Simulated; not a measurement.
# Optical spectrum of PbSeS (model structure), level by level

Aim: to see which settings the spectrum of PbSeS (model structure) depends on, and what each costs. The cell was made here by substitution or stacking, whether or not such a phase is known.

Main program and level: unnamed code; DFT, PBE, plane-wave PAW, default files, scalar-relativistic, independent-particle optical response without local fields.

**1. The structure**

The cell holds 3 atoms: 1 Pb, 1 Se and 1 S. Its edges and angles: a = 3.825 Å, b = 3.825 Å, c = 29.976 Å, α = 90.0°, β = 90.0°, γ = 120.0°. All Sn replaced by Pb in a single layer of SnSeS. Vacuum lies along c. The height across the vacuum is the one that the program set for its solve, not the one typed.

**2. Relaxation**

The structure was built or cut out here, so it is relaxed before any spectrum is computed.

This step: DFT, PBE, plane-wave PAW, default files, scalar-relativistic, relaxation.

Contents of input.yaml:

```yaml
crystal:
  lattice:
    - [3.82528314, 0.0, 0.0]
    - [-1.91264158, 3.31279238, 0.0]
    - [0.0, 0.0, 19.0352208]
  atoms:
    - { symbol: Pb, position: [0.33333333, 0.66666667, 0.49609936] }
    - { symbol: Se, position: [0.0, 0.0, 0.58110632] }
    - { symbol: S, position: [0.66666667, 0.33333333, 0.41889368] }
  periodic: [true, true, false]
kpoints:
  mp_grid: { grid: [8, 8, 1] }
scf:
  occupations: { method: fermi_dirac, width: 0.05 }
hamiltonian:
  xc: pbe
  pseudopotentials: { kind: paw }
output:
  forces: true
  stress: true
relax:
  f_tol: 0.02
  max_steps: 50
  cell: {}
```

The run is started by

```sh
> dft run input.yaml --threads 4 --pin off --max-ram 8192MiB --backend cpu --events-out ev --progress --plain --runs-dir out
```

Numbers of over 12 decimals in the logs are rounded to 6 here.

Output:

```text
[...]
F+E_penalty+E_count = -18277.47804385 eV   max|allowed force component| = 4.252e-3 eV/Å   (the final SCF, on the basis selected at the relaxed cell)
  cell:  # Å, volume = 401.2696 Å³
    - [3.931602, 5.933969530853863e-9, 0]
    - [-1.965801, 3.404867, 0]
    - [0, 0, 29.975507]
  atoms:
    - { symbol: Pb, position: [0.333333, 0.666667, 0.314835] }
    - { symbol: Se, position: [0, 0, 0.371281] }
    - { symbol: S, position: [0.666667, 0.333333, 0.263945] }
[key lines of the parts left out:]
SCF converged after 7 iterations
Free energy (F): -18277.478044 eV
Fermi energy:    -6.110426 eV
P = ½ c Tr σ = -0.0092 N/m
```

The job ended after 4.7 s (4 threads of AMD EPYC 9R45, shared host; peak memory 0.72 GiB).

With the open boundary the program solves in a cell lengthened to 30.0 Å along the normal; volumes below are of that cell.

The steps of the relaxation:

| step | energy less that of the first step (eV) | largest force component (eV/Å) | volume (Å³) |
| --- | --- | --- | --- |
| 1 | 0.0000 | 0.9377 | 379.86 |
| 2 | -0.0505 | 0.6549 | 387.87 |
| 3 | -0.1225 | 0.1796 | 397.21 |
| 4 | -0.1264 | 0.0434 | 400.33 |
| 5 | -0.1266 | 0.0042 | 401.27 |
| 6* | -0.1269 | 0.0043 | 401.27 |

Relaxation steps marked * repeat the geometry before them on a plane-wave basis chosen anew for their cell, so energy and pressure can jump there.

Forces are held to the 6 operations that the run works with; a distortion that breaks them can't arise in this run.

| cell as run | before | after | change |
| --- | --- | --- | --- |
| a (Å) | 3.825 | 3.932 | +2.8 % |
| b (Å) | 3.825 | 3.932 | +2.8 % |

The atoms that moved most (Å, along periodic axes as changes of fractional coordinates times the final cell, across vacuum about the mean position):

| atom | dx | dy | dz | length |
| --- | --- | --- | --- | --- |
| Se2 | 0.000 | 0.000 | 0.068 | 0.068 |
| S3 | 0.000 | 0.000 | -0.062 | 0.062 |
| Pb1 | 0.000 | 0.000 | -0.006 | 0.006 |

The relaxed structure:

```xyz
3
Lattice="3.9316 0.0000 0.0000 -1.9658 3.4049 0.0000 0.0000 0.0000 29.9755" Properties=species:S:1:pos:R:3
Pb    0.0000    2.2699    9.4373
Se    0.0000    0.0000   11.1293
S     1.9658    1.1350    7.9119
```

The relaxation ends with a largest force component of 0.0043 eV/Å.

**3. Spectrum**

The spectrum is a sum over vertical transitions between filled and empty bands at the fixed density, so many empty bands are needed.

This step: DFT, PBE, plane-wave PAW, default files, scalar-relativistic, independent-particle optical response without local fields.

Contents of input.yaml:

```yaml
crystal:
  lattice:
    - [3.9316017518, 5.9e-09, 0.0]
    - [-1.965800881, 3.4048669917, 0.0]
    - [0.0, 0.0, 29.9755068379]
  atoms:
    - { symbol: Pb, position: [0.3333333333, 0.6666666667, 0.3148353737] }
    - { symbol: Se, position: [0.0, 0.0, 0.3712810994] }
    - { symbol: S, position: [0.6666666667, 0.3333333333, 0.2639452493] }
  periodic: [true, true, false]
kpoints:
  mp_grid: { grid: [8, 8, 1] }
scf:
  occupations: { method: gaussian, width: 0.02 }
hamiltonian:
  xc: pbe
  pseudopotentials: { kind: paw }
output:
  optics:
    e_range: [0, 20]
    de: 0.05
    sigma: 0.15
    nscf_kmesh: { grid: [15, 15, 1] }
    bands: { spectra_wanted_up_to: 20 }
```

Output:

```text
[...]
Crystal: 3 atoms, lattice volume = 401.270 Å³
Basis set: ecut = 420 eV, 7937 PW (Γ)
Bands: 22, of which v1, the nominal top of the filled ones, is band 18 counted from 1 (17 counted from 0)
[...]
k-points: 10 of 64 (time reversal used)
[...]
SCF 1 converged in 12 iterations: F = -18277.476959 eV  dr2 = 1.20e-12
[...]
SCF converged after 12 iterations
Free energy (F): -18277.476959 eV
[...]
Fermi energy:    -6.118694 eV
[...]
(head of the table of spectra)
# eps_inf(xx yy zz) = 4.224225 4.224225 2.760775
# eps_inf_bands = all
# eps_inf_summed_bands(xx yy zz) = 4.213038 4.213038 2.749620
# eps_inf_completed(xx yy zz) = 4.224225 4.224225 2.760775
# k_sum = mesh_cells
# eps2_relative_error = 0.0010
# eps_inf_relative_error = 0.0039
# f_sum_n_eff(xx yy zz) = 23.010189 23.010189 23.019017 of n_electrons = 36.000000
# f_sum_n_eff_momentum_only(xx yy zz) = 19.448849 19.448849 19.416452
# n_bands = 126
# n_bands_set_by = photon_energy
# valid_up_to_ev = 27.313258
# evaluated_top_ev = 77.400000
# all_electron_strengths = true
# band_completion = completed
# lanczos_steps = 5
# wanted_up_to_ev = 20.000000
# change_inside_cells = 0.0003 (estimated)
```

Elapsed: 34 s, on 4 threads; peak memory 1.8 GiB.

This step gave:

* static polarisability along x: 7.691 Å
* onset (0.5 % absorbance, or the direct gap if higher): 0.5729 eV
* strongest absorbance peak: 4.404 eV
* peak absorbance: 19.56 %
* least direct gap on the mesh: 0.5729 eV
* bands summed: 126
* spectra valid up to: 27.31 eV
* program's estimate of the k-sum error in Im epsilon: 0.1 %
* electrons in the f-sum: 23.01

The absorbance of the free sheet, E ∥ x or y has structure finer than the step of the table below, so its rows give means over 0.5 eV, whole bins alone (the curve runs from 0 to 20 eV). Peaks (eV: height): 2.50: 18.9, 4.40: 19.6, 5.85: 15.2, 6.25: 15.7, 8.60: 13.6.

The absorbance of the free sheet, E ∥ x or y by photon energy; means over each step:

| photon energy (eV) | absorbance of the free sheet, E ∥ x or y (%) |
| --- | --- |
| 0.5 | 0.474 |
| 1.0 | 2.01 |
| 1.5 | 3.85 |
| 2.0 | 4.72 |
| 2.5 | 14.6 |
| 3.0 | 7.87 |
| 3.5 | 7.31 |
| 4.0 | 11.9 |
| 4.5 | 16.2 |
| 5.0 | 9.71 |
| 5.5 | 9.72 |
| 6.0 | 14.3 |
| 6.5 | 9.98 |
| 7.0 | 5.07 |
| 7.5 | 3.81 |
| 8.0 | 4.05 |
| 8.5 | 11.3 |
| 9.0 | 9.83 |
| 9.5 | 7.30 |
| 10.0 | 5.62 |
| 10.5 | 5.11 |
| 11.0 | 6.19 |
| 11.5 | 5.82 |
| 12.0 | 5.85 |
| 12.5 | 5.37 |
| 13.0 | 4.72 |
| 13.5 | 3.50 |
| 14.0 | 3.19 |
| 14.5 | 2.43 |
| 15.0 | 2.23 |
| 15.5 | 1.93 |
| 16.0 | 1.92 |
| 16.5 | 2.01 |
| 17.0 | 1.96 |
| 17.5 | 1.90 |
| 18.0 | 1.64 |
| 18.5 | 1.27 |
| 19.0 | 1.35 |
| 19.5 | 1.29 |

**4. Spin-orbit coupling**

Does spin-orbit coupling matter here? It needs spinor wave functions, so it costs several times more.

This step: DFT, PBE, plane-wave PAW, default files, with spin-orbit coupling, independent-particle optical response without local fields.

input.yaml, as its differences from that of step 3:

```diff
@@ -16,3 +16,6 @@
   xc: pbe
-  pseudopotentials: { kind: paw }
+  pseudopotentials: { kind: paw_fr }
+magnetization:
+  noncollinear: true
+  spin_orbit: true
 output:
```

Output:

```text
[...]
Crystal: 3 atoms, lattice volume = 401.270 Å³
Basis set: ecut = 420 eV, 7937 PW (Γ)
Bands: 44, of which v1, the nominal top of the filled ones, is band 36 counted from 1 (35 counted from 0)
[...]
k-points: 10 of 64 (time reversal used)
[...]
SCF 1 converged in 15 iterations: F = -18316.196277 eV  dr2 = 2.13e-12
[...]
SCF converged after 15 iterations
Magnetization: |M| = 0.0000 μB,  M = (+0.0000, +0.0000, +0.0000) μB
[...]
Free energy (F): -18316.196277 eV
[...]
Fermi energy:    -6.020018 eV
[...]
(head of the table of spectra)
# eps_inf(xx yy zz) = 4.266215 4.266215 2.775454
# eps_inf_bands = all
# eps_inf_summed_bands(xx yy zz) = 4.255166 4.255166 2.764448
# eps_inf_completed(xx yy zz) = 4.266215 4.266215 2.775454
# k_sum = mesh_cells
# eps2_relative_error = 0.0007
# eps_inf_relative_error = 0.0041
# f_sum_n_eff(xx yy zz) = 23.113866 23.113866 23.132283 of n_electrons = 36.000000
# f_sum_n_eff_momentum_only(xx yy zz) = 19.499617 19.499617 19.467817
# n_bands = 257
# n_bands_set_by = photon_energy
# valid_up_to_ev = 27.613225
# evaluated_top_ev = 78.400000
# all_electron_strengths = true
# band_completion = completed
# lanczos_steps = 4
# wanted_up_to_ev = 20.000000
# change_inside_cells = 0.0002 (estimated)
```

Run time: 5 min. Hardware: 4 threads; peak memory 5.5 GiB; 17 min of CPU time.

This step gave:

```
static polarisability along x                         : 7.791 Å
onset (0.5 % absorbance, or the direct gap if higher) : 0.5848 eV
strongest absorbance peak                             : 4.167 eV
peak absorbance                                       : 17.92 %
least direct gap on the mesh                          : 0.5848 eV
bands summed                                          : 257
spectra valid up to                                   : 27.61 eV
program's estimate of the k-sum error in Im epsilon   : 0.07 %
electrons in the f-sum                                : 23.11
```

The absorbance of the free sheet has structure finer than the step of the table below, so its rows give means over 0.5 eV, whole bins alone (the curve runs from 0 to 20 eV). Peaks (eV: height): base run 2.50: 18.9, 4.40: 19.6, 5.85: 15.2, 6.25: 15.7, 8.60: 13.6; spin-orbit coupling 2.55: 14.2, 4.15: 17.9, 5.95: 12.8, 6.65: 12.5, 8.80: 12.9.

The runs together. The absorbance of the free sheet by photon energy; means over each step:

| photon energy (eV) | base run (%) | spin-orbit coupling (%) |
| --- | --- | --- |
| 0.5 | 0.474 | 0.518 |
| 1.0 | 2.01 | 2.04 |
| 1.5 | 3.85 | 3.78 |
| 2.0 | 4.72 | 5.34 |
| 2.5 | 14.6 | 12.7 |
| 3.0 | 7.87 | 10.8 |
| 3.5 | 7.31 | 9.17 |
| 4.0 | 11.9 | 14.1 |
| 4.5 | 16.2 | 13.1 |
| 5.0 | 9.71 | 7.80 |
| 5.5 | 9.72 | 9.37 |
| 6.0 | 14.3 | 11.2 |
| 6.5 | 9.98 | 10.5 |
| 7.0 | 5.07 | 6.68 |
| 7.5 | 3.81 | 4.13 |
| 8.0 | 4.05 | 4.67 |
| 8.5 | 11.3 | 9.82 |
| 9.0 | 9.83 | 10.5 |
| 9.5 | 7.30 | 7.46 |
| 10.0 | 5.62 | 6.02 |
| 10.5 | 5.11 | 5.41 |
| 11.0 | 6.19 | 6.23 |
| 11.5 | 5.82 | 5.82 |
| 12.0 | 5.85 | 5.61 |
| 12.5 | 5.37 | 5.29 |
| 13.0 | 4.72 | 4.62 |
| 13.5 | 3.50 | 3.80 |
| 14.0 | 3.19 | 3.32 |
| 14.5 | 2.43 | 2.59 |
| 15.0 | 2.23 | 2.31 |
| 15.5 | 1.93 | 2.07 |
| 16.0 | 1.92 | 2.23 |
| 16.5 | 2.01 | 2.21 |
| 17.0 | 1.96 | 1.64 |
| 17.5 | 1.90 | 1.63 |
| 18.0 | 1.64 | 1.55 |
| 18.5 | 1.27 | 1.61 |
| 19.0 | 1.35 | 1.79 |
| 19.5 | 1.29 | 1.74 |

The static polarisability goes from 7.69 to 7.79 Å, the least direct gap goes from 0.573 to 0.585 eV, the onset goes from 0.573 to 0.585 eV and the strongest peak goes from 4.40 to 4.17 eV, at 8.7 times the base run's time.

**5. Functional PBEsol**

The cell stays as it is, so only the potential changes with the functional.

This step: DFT, PBEsol, plane-wave PAW, default files, scalar-relativistic, independent-particle optical response without local fields.

input.yaml, as its differences from that of step 4:

```diff
@@ -15,7 +15,4 @@
 hamiltonian:
-  xc: pbe
-  pseudopotentials: { kind: paw_fr }
-magnetization:
-  noncollinear: true
-  spin_orbit: true
+  xc: pbesol
+  pseudopotentials: { kind: paw }
 output:
```

Output:

```text
[...]
Crystal: 3 atoms, lattice volume = 401.270 Å³
Basis set: ecut = 420 eV, 7937 PW (Γ)
Bands: 22, of which v1, the nominal top of the filled ones, is band 18 counted from 1 (17 counted from 0)
[...]
k-points: 10 of 64 (time reversal used)
[...]
SCF 1 converged in 12 iterations: F = -18063.889149 eV  dr2 = 2.19e-12
[...]
SCF converged after 12 iterations
Free energy (F): -18063.889149 eV
[...]
Fermi energy:    -6.155153 eV
[...]
(head of the table of spectra)
# eps_inf(xx yy zz) = 4.378716 4.378716 2.772016
# eps_inf_bands = all
# eps_inf_summed_bands(xx yy zz) = 4.367536 4.367536 2.760873
# eps_inf_completed(xx yy zz) = 4.378716 4.378716 2.772016
# k_sum = mesh_cells
# eps2_relative_error = 0.0010
# eps_inf_relative_error = 0.0039
# f_sum_n_eff(xx yy zz) = 23.028489 23.028489 23.041620 of n_electrons = 36.000000
# f_sum_n_eff_momentum_only(xx yy zz) = 19.468418 19.468418 19.437369
# n_bands = 126
# n_bands_set_by = photon_energy
# valid_up_to_ev = 27.314565
# evaluated_top_ev = 77.500000
# all_electron_strengths = true
# band_completion = completed
# lanczos_steps = 5
# wanted_up_to_ev = 20.000000
# change_inside_cells = 0.0003 (estimated)
```

The job ended after 36 s (4 threads; peak memory 1.8 GiB).

Numbers from this step:

| Quantity | Value |
| --- | --- |
| static polarisability along x | 8.060 Å |
| onset (0.5 % absorbance, or the direct gap if higher) | 0.5362 eV |
| strongest absorbance peak | 4.325 eV |
| peak absorbance | 19.92 % |
| least direct gap on the mesh | 0.5362 eV |
| bands summed | 126 |
| spectra valid up to | 27.31 eV |
| program's estimate of the k-sum error in Im epsilon | 0.1 % |
| electrons in the f-sum | 23.03 |

The absorbance of the free sheet has structure finer than the step of the table below, so its rows give means over 1 eV, whole bins alone (the curve runs from 0 to 20 eV). Peaks (eV: height): base run 2.5: 18.9, 4.4: 19.6, 5.8: 15.2, 6.2: 15.7, 8.6: 13.6; functional PBEsol 2.5: 19.1, 4.3: 19.8, 6.2: 15.7, 8.5: 14.0.

The runs together. Absorbance of the free sheet against photon energy; means over each step:

| photon energy (eV) | base run (%) | functional PBEsol (%) |
| --- | --- | --- |
| 1 | 1.96 | 2.08 |
| 2 | 6.93 | 7.21 |
| 3 | 9.68 | 9.82 |
| 4 | 12.4 | 13.3 |
| 5 | 10.4 | 9.88 |
| 6 | 13.2 | 13.0 |
| 7 | 5.18 | 4.92 |
| 8 | 5.33 | 6.29 |
| 9 | 10.2 | 9.57 |
| 10 | 5.82 | 5.61 |
| 11 | 5.92 | 5.75 |
| 12 | 5.69 | 5.57 |
| 13 | 4.58 | 4.44 |
| 14 | 3.05 | 2.94 |
| 15 | 2.19 | 2.14 |
| 16 | 1.93 | 1.89 |
| 17 | 1.97 | 1.96 |
| 18 | 1.62 | 1.56 |
| 19 | 1.31 | 1.31 |

The static polarisability goes from 7.69 to 8.06 Å, the least direct gap goes from 0.573 to 0.536 eV, the onset goes from 0.573 to 0.536 eV and the strongest peak goes from 4.40 to 4.32 eV, at about the same cost.

**6. Another setting tried**

In this try the input is made faulty on purpose, to show what that does.

This step: DFT, PBE, plane-wave PAW, default files, scalar-relativistic, independent-particle optical response without local fields.

input.yaml, as its differences from that of step 5:

```diff
@@ -14,4 +14,5 @@
   occupations: { method: gaussian, width: 0.02 }
+  max_iter: 60
 hamiltonian:
-  xc: pbesol
+  xc: pbe
   pseudopotentials: { kind: paw }
@@ -24 +25,3 @@
     bands: { spectra_wanted_up_to: 20 }
+basis:
+  ecutwfc: 120
```

Output:

```text
Warning: basis.ecutwfc = 120 eV is below the records' recommended 420 eV, and the density's cutoff is lower with it unless basis.ecutrho_ratio is high enough to keep the records' density cutoff: compare with a run at a higher cutoff
Warning: basis.ecutrho_ratio 4 (ecutrho = 480 eV, dense FFT grid 15×15×108): the grid does not resolve the core-correction charge of Pb (measure 1.92 e/Å^2.5), S (1.49), Se (0.22); warned from 0.08. The energy and each atom's force then go with where the atoms sit on the grid: [figures from the program's tests cut] If this deck is also warned that a cutoff or its ratio is below what is recommended, mend that before a [...]
[...]
Crystal: 3 atoms, lattice volume = 401.270 Å³
Basis set: ecut = 120 eV, 1253 PW (Γ)
Bands: 22, of which v1, the nominal top of the filled ones, is band 18 counted from 1 (17 counted from 0)
Symmetry: 6 space group operations
[...]
k-points: 10 of 64 (time reversal used)
[...]
SCF iter   1: F=—  HF=-18169.864576 eV  |F-HF|=—  |Δ(HF+E_count)|=         —  Δρ=1.28e-1  dr2=4.98e1  ethr=1.77e-3  ⟨swp⟩=11.7  Hψ=1512  notcnv=0
[...]
SCF iter  16: F=-18137.459135 eV  HF=-18137.459135 eV  |F-HF|=1.82e-11  |Δ(HF+E_count)|=  2.55e-11  Δρ=1.56e-8  dr2=8.73e-13  ethr=1.00e-12  ⟨swp⟩=6.2  Hψ=783  notcnv=0
SCF 1 converged in 16 iterations: F = -18137.459135 eV  dr2 = 8.73e-13
[...]
NSCF: frozen V_eff on 27 k-points
WARN: output.optics: on 2 of the rows wanted, those up to 20.000 eV, the energy-loss function is not bounded in the bands left out, and is left empty along some axis. In full: what the bands over the 119 summed would add to eps1, eps2 and the energy-loss function is held between a lower and an upper bound (2 Lanczos steps). eps1, eps2 and their loss function (loss_summed_bands) are given on every row as the summed ba [...]
SCF converged after 16 iterations
Free energy (F): -18137.459135 eV
[...]
Internal energy: -18137.457746 eV  (E = F + TS)
E sigma→0 (E₀):  -18137.458441 eV
Entropy (-TS):   -0.001389 eV (-0.463 meV/atom)
Fermi energy:    -8.836901 eV
[...]
--- Band table (eV; the first three rows and the last of 10) ---
  k-point 0: bands = [... 14 lower, -9.4952, -9.4952, -8.9069, -8.8326, -8.8326, -5.0307, -3.0545, -3.0545]
  k-point 1: bands = [... 14 lower, -9.6563, -9.5793, -9.3494, -8.7598, -8.4328, -4.3285, -3.4321, -2.6825]
  k-point 2: bands = [... 14 lower, -10.1924, -10.1147, -9.3312, -8.8383, -8.5955, -4.0667, -2.5735, -2.3629]
  k-point 9: bands = [... 14 lower, -11.4545, -11.0245, -9.3623, -9.2039, -8.5872, -2.8946, -2.6889, -1.6012]
  the weakly bound empty levels are not read free of the cell's end (no_gap_told)
```

It took 15 s on 4 threads; peak memory 1.1 GiB; 59 s of CPU time.

The run finished. A setting was moved off its sound value on purpose, so it serves as a test and not as the result.

The fault put into the input: a cutoff far too low (basis = {"ecutwfc": 120}).

The cure is to go back to the base run's input.

The strongest peak, at 4.40 eV before, now lies at 6.83 eV, in 45 % of the base run's time.

The runs together. Table of absorbance of the free sheet by photon energy; read off at these points:

| photon energy (eV) | sound run (%) | this run (%) |
| --- | --- | --- |
| 0.0 | 0 | - |
| 1.0 | 2.04 | 5.22 |
| 2.0 | 4.77 | 5.06 |
| 2.5 | 18.9 | 3.65 |
| 3.0 | 7.21 | 1.98 |
| 4.0 | 12.1 | 0.490 |
| 4.4 | 19.6 | 0.739 |
| 5.0 | 9.77 | 14.5 |
| 5.8 | 15.2 | 7.44 |
| 6.0 | 12.9 | 6.42 |
| 6.2 | 15.4 | 6.98 |
| 6.8 | 5.82 | 15.5 |
| 7.0 | 5.24 | 12.5 |
| 8.0 | 3.91 | 3.71 |
| 8.6 | 13.6 | 3.60 |
| 9.0 | 9.27 | 3.91 |
| 10.0 | 5.46 | 7.41 |
| 11.0 | 6.33 | 4.37 |
| 12.0 | 6.00 | 7.93 |
| 13.0 | 4.94 | 3.77 |
| 14.0 | 3.24 | 3.75 |
| 15.0 | 2.19 | 4.91 |
| 16.0 | 1.89 | 3.06 |
| 17.0 | 1.96 | 2.77 |
| 18.0 | 1.62 | 3.66 |
| 19.0 | 1.34 | 2.87 |
| 20.0 | 1.31 | 2.76 |

[end of part 1 of 2]

[Logs are printed without paths, hosts, clocks, repeated set-up lines and the standing remarks that a program may print on its own settings, such as how far it seeks lower states.]

[Hosts, paths, dates, database ids (printed as entryN), source tags and the programs' standing remarks are cut or masked in the printed files.]
